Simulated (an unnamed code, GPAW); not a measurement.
**Accuracy in the optics of Au3IO (model structure)**

Aim: to see which settings the spectrum of Au3IO (model structure) depends on. The structure is a model built here, which may or may not match a known phase. It was built so: All Ag replaced by Au and S replaced by O in the R3 structure of Ag3SI. The cell is first relaxed with the unnamed code.

Program: GPAW 26.7.0. Level of theory: DFT, PBE, plane-wave PAW (GPAW data sets), scalar-relativistic, RPA, optical limit. Results are calculated unless marked as measured.

Report form: the programs' logs are mostly left out.

### Step 1. Starting point

The structure is trigonal, space group R3 (No. 146). Conventional cell: a = 6.281 Å, b = 6.281 Å, c = 7.693 Å, α = 90.00°, β = 90.00°, γ = 120.00°. Nearest to Au lie 2 O at 2.30 to 2.32 Å and 4 Au at 2.75 to 2.84 Å and 4 I at 2.76 to 3.56 Å. Nearest to I lie 12 Au at 2.76 to 3.56 Å. O has 6 Au at 2.30 to 2.32 Å nearest. All Ag replaced by Au and S replaced by O in the R3 structure of Ag3SI. Farther neighbours and most contacts between anions are not listed.

### Step 2. Relaxation

Spectra hang on bond lengths, so the cell is first brought to its minimum.

This step: DFT, PBE, plane-wave PAW, default files, scalar-relativistic, relaxation (unnamed code).

Input file input.yaml:

```yaml
crystal:
  lattice:
    - [3.1406024687, 1.8132276807, 2.56429118]
    - [-3.1406024687, 1.8132276807, 2.56429118]
    - [0.0, -3.6264553615, 2.56429118]
  atoms:
    - { symbol: Au, position: [0.8895, 0.0175, 0.53] }
    - { symbol: Au, position: [0.0175, 0.53, 0.8895] }
    - { symbol: Au, position: [0.53, 0.8895, 0.0175] }
    - { symbol: I, position: [0.5, 0.5, 0.5] }
    - { symbol: O, position: [0.0319, 0.0319, 0.0319] }
kpoints:
  mp_grid: { grid: [5, 5, 5] }
scf:
  occupations: { method: fermi_dirac, width: 0.05 }
hamiltonian:
  xc: pbe
output:
  forces: true
  stress: true
relax:
  f_tol: 0.02
  max_steps: 50
  cell: {}
```

Started as:

```bash
$ dft run input.yaml --threads 1 --pin off --max-ram 4096MiB --backend cpu --events-out ev --progress --plain --runs-dir out
```

Run time: 4.1 min. Hardware: 1 thread of Arm Neoverse V2, shared host; peak memory 0.4 GiB.

The steps of the relaxation (22 of 32):

| step | energy less that of the first step (eV) | largest force component (eV/Å) | pressure (GPa) | volume (Å³) |
| --- | --- | --- | --- | --- |
| 1 | 0.0000 | 1.8692 | 20.57 | 87.62 |
| 2 | -0.9947 | 0.5065 | 0.36 | 100.30 |
| 4 | -1.1080 | 0.3634 | 0.08 | 100.06 |
| 5 | -1.1684 | 0.2644 | 0.98 | 99.76 |
| 7 | -1.2207 | 0.1153 | -1.78 | 104.64 |
| 8 | -1.2394 | 0.2469 | 0.08 | 103.13 |
| 10 | -1.3363 | 0.4563 | 0.44 | 100.34 |
| 11 | -1.5658 | 0.7959 | -0.34 | 99.72 |
| 13 | -1.8755 | 0.4293 | 0.03 | 98.86 |
| 14 | -1.6355 | 1.7210 | 6.10 | 95.82 |
| 16 | -1.9090 | 0.1970 | 1.59 | 99.18 |
| 17 | -1.9191 | 0.1425 | 1.39 | 99.89 |
| 19 | -2.1653 | 0.6450 | 1.63 | 107.02 |
| 20 | -2.4964 | 0.1749 | 1.59 | 111.91 |
| 22 | -2.5620 | 0.2510 | -0.31 | 115.88 |
| 23 | -2.5903 | 0.1699 | 0.49 | 115.84 |
| 25 | -2.6049 | 0.0089 | 0.01 | 114.93 |
| 26* | -2.7472 | 0.0027 | 1.76 | 114.93 |
| 28 | -2.7902 | 0.0391 | -0.10 | 119.96 |
| 29 | -2.7906 | 0.0113 | -0.02 | 119.84 |
| 31 | -2.7972 | 0.0088 | 0.03 | 119.62 |
| 32* | -2.7969 | 0.0088 | 0.03 | 119.62 |

Relaxation steps marked * repeat the geometry before them on a plane-wave basis chosen anew for their cell, so energy and pressure can jump there. Other such steps can lie between the rows shown. Relaxation steps 14, 21 were tried and not accepted.

The run keeps the 3 symmetry operations that it works with, so distortions that break them were not tested.

| cell as run | before | after | change |
| --- | --- | --- | --- |
| a (Å) | 4.441 | 4.957 | +11.6 % |
| b (Å) | 4.441 | 4.957 | +11.6 % |
| c (Å) | 4.441 | 4.957 | +11.6 % |
| α (°) | 90.00 | 96.08 | +6.8 % |
| β (°) | 90.00 | 96.08 | +6.8 % |
| γ (°) | 90.00 | 96.08 | +6.8 % |
| volume (Å³/atom) | 17.52 | 23.92 | +36.5 % |

The atoms that moved most (Å, as changes of fractional coordinates times the final cell):

| atom | dx | dy | dz | length |
| --- | --- | --- | --- | --- |
| O5 | 0.000 | 0.000 | 1.067 | 1.067 |
| Au2 | 0.236 | -0.681 | -0.593 | 0.933 |
| Au3 | -0.708 | 0.136 | -0.593 | 0.933 |
| Au1 | 0.472 | 0.545 | -0.593 | 0.933 |
| I4 | 0.000 | 0.000 | 0.711 | 0.711 |

Final coordinates:

```
Au I O
1.0
     3.68656    2.12844    2.54074
    -3.68656    2.12844    2.54074
     0.00000   -4.25687    2.54074
Au I O
3 1 1
Direct
  0.91844 0.91844 0.36685
  0.91844 0.36685 0.91844
  0.36685 0.91844 0.91844
  0.59329 0.59329 0.59329
  0.17188 0.17188 0.17188
```

The relaxation ends with a largest force component of 0.0088 eV/Å and a pressure of 0.03 GPa.

### Step 3. Ground state

The self-consistent density comes first; it also tells whether there is a gap, which decides the occupations and the need for a Drude term.

This step: DFT, PBE, plane-wave PAW (GPAW data sets), scalar-relativistic, ground state (GPAW 26.7.0).

Input file gs.py:

```python
from ase import Atoms
from ase.dft.bandgap import bandgap
from gpaw import GPAW, PW, FermiDirac

atoms = Atoms(['Au', 'Au', 'Au', 'I', 'O'],
              cell=[[3.686557802666, 2.128435139736, 2.540744092314],
                    [-3.686557802666, 2.128435139736, 2.540744092314],
                    [0.000000000000, -4.256870279522, 2.540744092272]],
              scaled_positions=[[0.918437055650, 0.918437055650, 0.366848885800],
                                [0.918437055650, 0.366848885800, 0.918437055650],
                                [0.366848885800, 0.918437055650, 0.918437055650],
                                [0.593294274100, 0.593294274100, 0.593294274100],
                                [0.171882728900, 0.171882728900, 0.171882728900]],
              pbc=[True, True, True])
atoms.calc = GPAW(mode=PW(400), xc='PBE', kpts={'size': (5, 5, 5), 'gamma': True},
                  occupations=FermiDirac(0.05), maxiter=150, txt='gs.txt')
print('energy (eV)', atoms.get_potential_energy())
print('Fermi level (eV)', atoms.calc.get_fermi_level())
print('valence electrons', atoms.calc.get_number_of_electrons())
print('gap (eV)', bandgap(atoms.calc, output=None)[0])
print('direct gap (eV)', bandgap(atoms.calc, direct=True, output=None)[0])
atoms.calc.write('gs.gpw')
```

Started as:

```bash
$ OMP_NUM_THREADS=1 python gs.py
```

This step gave:

```
energy                 : -13.78 eV
Fermi energy           : 5.239 eV
gap on the k-mesh      : 1.362 eV
direct gap on the mesh : 1.362 eV
electrons              : 46
```

There is a gap, 1.36 eV on this mesh (points off the mesh can give less), so no carriers' term is needed.

### Step 4. Bands for the response

At the fixed density, many empty bands are solved on the mesh of the response, since the spectrum sums over them.

This step: DFT, PBE, plane-wave PAW (GPAW data sets), scalar-relativistic, bands at fixed density (GPAW 26.7.0).

Input file nscf.py:

```python
from ase.dft.bandgap import bandgap
from gpaw import GPAW, FermiDirac

calc = GPAW('gs.gpw').fixed_density(kpts={'size': (6, 6, 6), 'gamma': True}, nbands=69, convergence={'bands': 63},
                                    occupations=FermiDirac(0.001), txt='nscf.txt')
print('gap (eV)', bandgap(calc, output=None)[0])
print('direct gap (eV)', bandgap(calc, direct=True, output=None)[0])
print('top band over the Fermi level (eV)', min(calc.get_eigenvalues(kpt=k)[62] for k in range(len(calc.get_ibz_k_points()))) - calc.get_fermi_level())
calc.write('full.gpw', mode='all')
```

Started as:

```bash
$ OMP_NUM_THREADS=1 python nscf.py
```

This step gave:

```
gap on the k-mesh : 1.302 eV
```

### Step 5. Dielectric function, RPA

Local fields let the induced charge screen the field inside the cell, which as a rule lowers ε, most along directions where the density is uneven.

This step: DFT, PBE, plane-wave PAW (GPAW data sets), scalar-relativistic, RPA, optical limit (GPAW 26.7.0).

Input file df.py:

```python
from gpaw.response.df import DielectricFunction

df = DielectricFunction('full.gpw', frequencies={'type': 'nonlinear', 'domega0': 0.03, 'omega2': 8},
                        ecut=30,
                        eta=0.05,
                        nbands=63,
                        txt='df.txt')
for direction in ['x', 'z']:
    df.get_dielectric_function(xc='RPA', direction=direction, filename=f'df_{direction}.csv')
```

Started as:

```bash
$ OMP_NUM_THREADS=1 python df.py
```

Numbers from this step:

* electronic dielectric constant ε∞, mean over x, y and z (by symmetry where fewer were run): 7.639

The Im ε has structure finer than the step of the table below, so its rows give means over 0.5 eV, whole bins alone (the curve runs from 0 to 19.9 eV). Peaks (eV: height): E ∥ x 1.95: 4.61, 2.36: 5.44, 3.14: 13.1, 3.89: 11.7, 4.52: 9.70, 6.33: 5.66; E ∥ z 1.95: 3.78, 2.36: 7.86, 2.66: 7.88, 3.22: 13.3, 3.59: 11.4, 4.42: 8.83, 5.03: 6.77.

Sum at mesh points, not converged in k; values under the direct gap are tails of Lorentzian lines. Table of Im ε by photon energy; means over each step:

```csv
photon energy (eV),E ∥ x,E ∥ z
0.5,0.0310,0.0287
1.0,0.0856,0.0780
1.5,0.582,0.536
2.0,3.10,2.50
2.5,4.65,6.37
3.0,8.27,7.43
3.5,9.40,10.1
4.0,9.85,5.11
4.5,8.73,7.23
5.0,7.25,5.26
5.5,5.40,3.22
6.0,4.57,2.95
6.5,4.59,2.89
7.0,3.64,2.26
7.5,3.98,1.88
8.0,3.53,2.02
8.5,2.41,1.76
9.0,2.24,1.74
9.5,1.70,2.00
10.0,1.52,2.10
10.5,1.41,1.69
11.0,1.38,1.56
11.5,1.34,1.53
12.0,1.26,1.51
12.5,1.30,1.67
13.0,1.12,1.49
13.5,1.12,1.43
14.0,1.15,1.34
14.5,1.13,1.29
15.0,1.05,1.29
15.5,0.908,1.12
16.0,0.749,0.924
16.5,0.796,0.997
17.0,0.726,1.04
17.5,0.708,1.11
18.0,0.716,0.977
18.5,0.775,0.849
19.0,0.707,0.902
19.5,0.655,0.747
```

### Step 6. Local-field cutoff, 130 eV

Local fields come from the short-wavelength part of the response; the cutoff sets how many plane waves describe it.

Input file df.py:

```python
from gpaw.response.df import DielectricFunction

df = DielectricFunction('full.gpw', frequencies={'type': 'nonlinear', 'domega0': 0.03, 'omega2': 8},
                        ecut=130,
                        eta=0.05,
                        nbands=63,
                        txt='df.txt')
for direction in ['z']:
    df.get_dielectric_function(xc='RPA', direction=direction, filename=f'df_{direction}.csv')
```

Started as:

```bash
$ OMP_NUM_THREADS=1 python df.py
```

This step gave:

```
electronic dielectric constant ε∞ along z : 6.890
```

The Im ε has structure finer than the step of the table below, so its rows give means over 1 eV, whole bins alone (the curve runs from 0 to 19.9 eV). Peaks (eV: height): base run 1.9: 3.78, 2.4: 7.86, 2.7: 7.88, 3.2: 13.3, 3.6: 11.4, 4.4: 8.83, 5.0: 6.77; local-field cutoff, 130 eV 1.9: 3.68, 2.4: 7.36, 2.7: 7.60, 3.2: 13.0, 3.6: 11.2, 4.4: 8.61, 5.1: 6.69.

The runs together. Im ε against photon energy; means over each step:

```
photon energy (eV)  base run  local-field cutoff, 130 eV
                 1    0.0946                      0.0906
                 2      3.11                        2.95
                 3      7.81                        7.48
                 4      6.95                        6.82
                 5      5.28                        5.31
                 6      2.89                        2.88
                 7      2.33                        2.37
                 8      1.92                        1.93
                 9      1.76                        1.76
                10      2.03                        2.07
                11      1.52                        1.52
                12      1.59                        1.58
                13      1.49                        1.47
                14      1.38                        1.36
                15      1.26                        1.25
                16     0.964                       0.959
                17      1.05                        1.03
                18     0.982                       0.978
                19     0.860                       0.847
```

ε∞ along z goes from 7.02 to 6.89.

### Step 7. ALDA kernel

The adiabatic LDA kernel adds short-range exchange and correlation to the response; in crystals it binds no excitons.

This step: DFT, PBE, plane-wave PAW (GPAW data sets), scalar-relativistic, linear-response TDDFT with the ALDA kernel, optical limit (GPAW 26.7.0).

Input file df.py:

```python
from gpaw.response.df import DielectricFunction

df = DielectricFunction('full.gpw', frequencies={'type': 'nonlinear', 'domega0': 0.03, 'omega2': 8},
                        ecut=30,
                        eta=0.05,
                        nbands=63,
                        txt='df.txt')
for direction in ['x']:
    df.get_dielectric_function(xc='ALDA', direction=direction, filename=f'df_{direction}.csv')
```

Started as:

```bash
$ OMP_NUM_THREADS=1 python df.py
```

Read-outs, printed or worked out from the files:

| Item | Value |
| --- | --- |
| electronic dielectric constant ε∞ along x | 8.152 |

The Im ε has structure finer than the step of the table below, so its rows give means over 1 eV, whole bins alone (the curve runs from 0 to 19.9 eV). Peaks (eV: height): base run 1.9: 4.61, 2.4: 5.44, 3.1: 13.1, 3.9: 11.7, 4.5: 9.70, 6.3: 5.66; ALDA kernel 1.9: 4.74, 2.4: 5.61, 3.1: 13.6, 3.9: 12.0, 4.5: 9.91, 6.3: 5.82.

The runs together. The Im ε by photon energy; means over each step:

```
photon energy (eV)  base run  ALDA kernel
                 1     0.116        0.120
                 2      2.95         3.04
                 3      7.57         7.85
                 4      9.48         9.73
                 5      7.28         7.46
                 6      4.83         4.97
                 7      3.83         3.97
                 8      3.39         3.49
                 9      2.16         2.22
                10      1.49         1.55
                11      1.39         1.45
                12      1.30         1.36
                13      1.14         1.19
                14      1.15         1.21
                15      1.04         1.08
                16     0.790        0.819
                17     0.736        0.762
                18     0.737        0.773
                19     0.708        0.716
```

ε∞ along x goes from 7.95 to 8.15.

### Step 8. Bootstrap kernel with scissors of 0.5 eV

The bootstrap kernel takes its long-range strength from the dielectric function itself, with no typed parameter.

This step: DFT, PBE, plane-wave PAW (GPAW data sets), scalar-relativistic, linear-response TDDFT with the bootstrap kernel, optical limit (GPAW 26.7.0).

df.py: that of step 7 with these lines changed.

```diff
@@ -6,4 +6,5 @@
                         nbands=63,
+                        eshift=0.5,
                         txt='df.txt')
 for direction in ['x']:
-    df.get_dielectric_function(xc='ALDA', direction=direction, filename=f'df_{direction}.csv')
+    df.get_dielectric_function(xc='Bootstrap', direction=direction, filename=f'df_{direction}.csv')
```

Started as:

```bash
$ OMP_NUM_THREADS=1 python df.py
```

This step gave:

```
electronic dielectric constant ε∞ along x : 7.988
```

The Im ε has structure finer than the step of the table below, so its rows give means over 1 eV, whole bins alone (the curve runs from 0 to 19.9 eV). Peaks (eV: height): base run 1.9: 4.61, 2.4: 5.44, 3.1: 13.1, 3.9: 11.7, 4.5: 9.70, 6.3: 5.66; bootstrap kernel with scissors of 0.5 eV 2.4: 6.61, 2.9: 7.72, 3.6: 18.2, 4.4: 12.6.

The runs together. The Im ε by photon energy; means over each step:

```csv
photon energy (eV),base run,bootstrap kernel with scissors of 0.5 eV
1,0.116,0.0599
2,2.95,1.71
3,7.57,6.43
4,9.48,12.1
5,7.28,8.43
6,4.83,5.31
7,3.83,4.20
8,3.39,3.61
9,2.16,2.43
10,1.49,1.70
11,1.39,1.38
12,1.30,1.28
13,1.14,1.22
14,1.15,1.11
15,1.04,1.10
16,0.790,0.869
17,0.736,0.763
18,0.737,0.692
19,0.708,0.739
```

ε∞ along x goes from 7.95 to 7.99. Kernel and scissors change together here, so their effects are mixed.

### Step 9. Long-range kernel, α = 0.5 with scissors of 1 eV

The long-range kernel −α/q² adds an attraction of electron and hole with one typed parameter; it suits continuum excitons, not bound series.

This step: DFT, PBE, plane-wave PAW (GPAW data sets), scalar-relativistic, linear-response TDDFT with the long-range kernel, α = 0.5, optical limit (GPAW 26.7.0).

Input file df.py:

```python
from gpaw.response.df import DielectricFunction

df = DielectricFunction('full.gpw', frequencies={'type': 'nonlinear', 'domega0': 0.03, 'omega2': 8},
                        ecut=30,
                        eta=0.05,
                        nbands=63,
                        eshift=1,
                        txt='df.txt')
for direction in ['x']:
    df.get_dielectric_function(xc='LR0.5', direction=direction, filename=f'df_{direction}.csv')
```

Started as:

```bash
$ OMP_NUM_THREADS=1 python df.py
```

Read-outs, printed or worked out from the files:

```
electronic dielectric constant ε∞ along x : 8.234
```

(Continued in part 2 of 2.)

[Machine, clock and banner lines and Python warnings are left out of the logs.]

[Logs are printed without paths, hosts, clocks, repeated set-up lines and the standing remarks that a program may print on its own settings, such as how far it seeks lower states.]

[Hosts, paths, dates, database ids (printed as entryN), source tags and the programs' standing remarks are cut or masked in the printed files.]
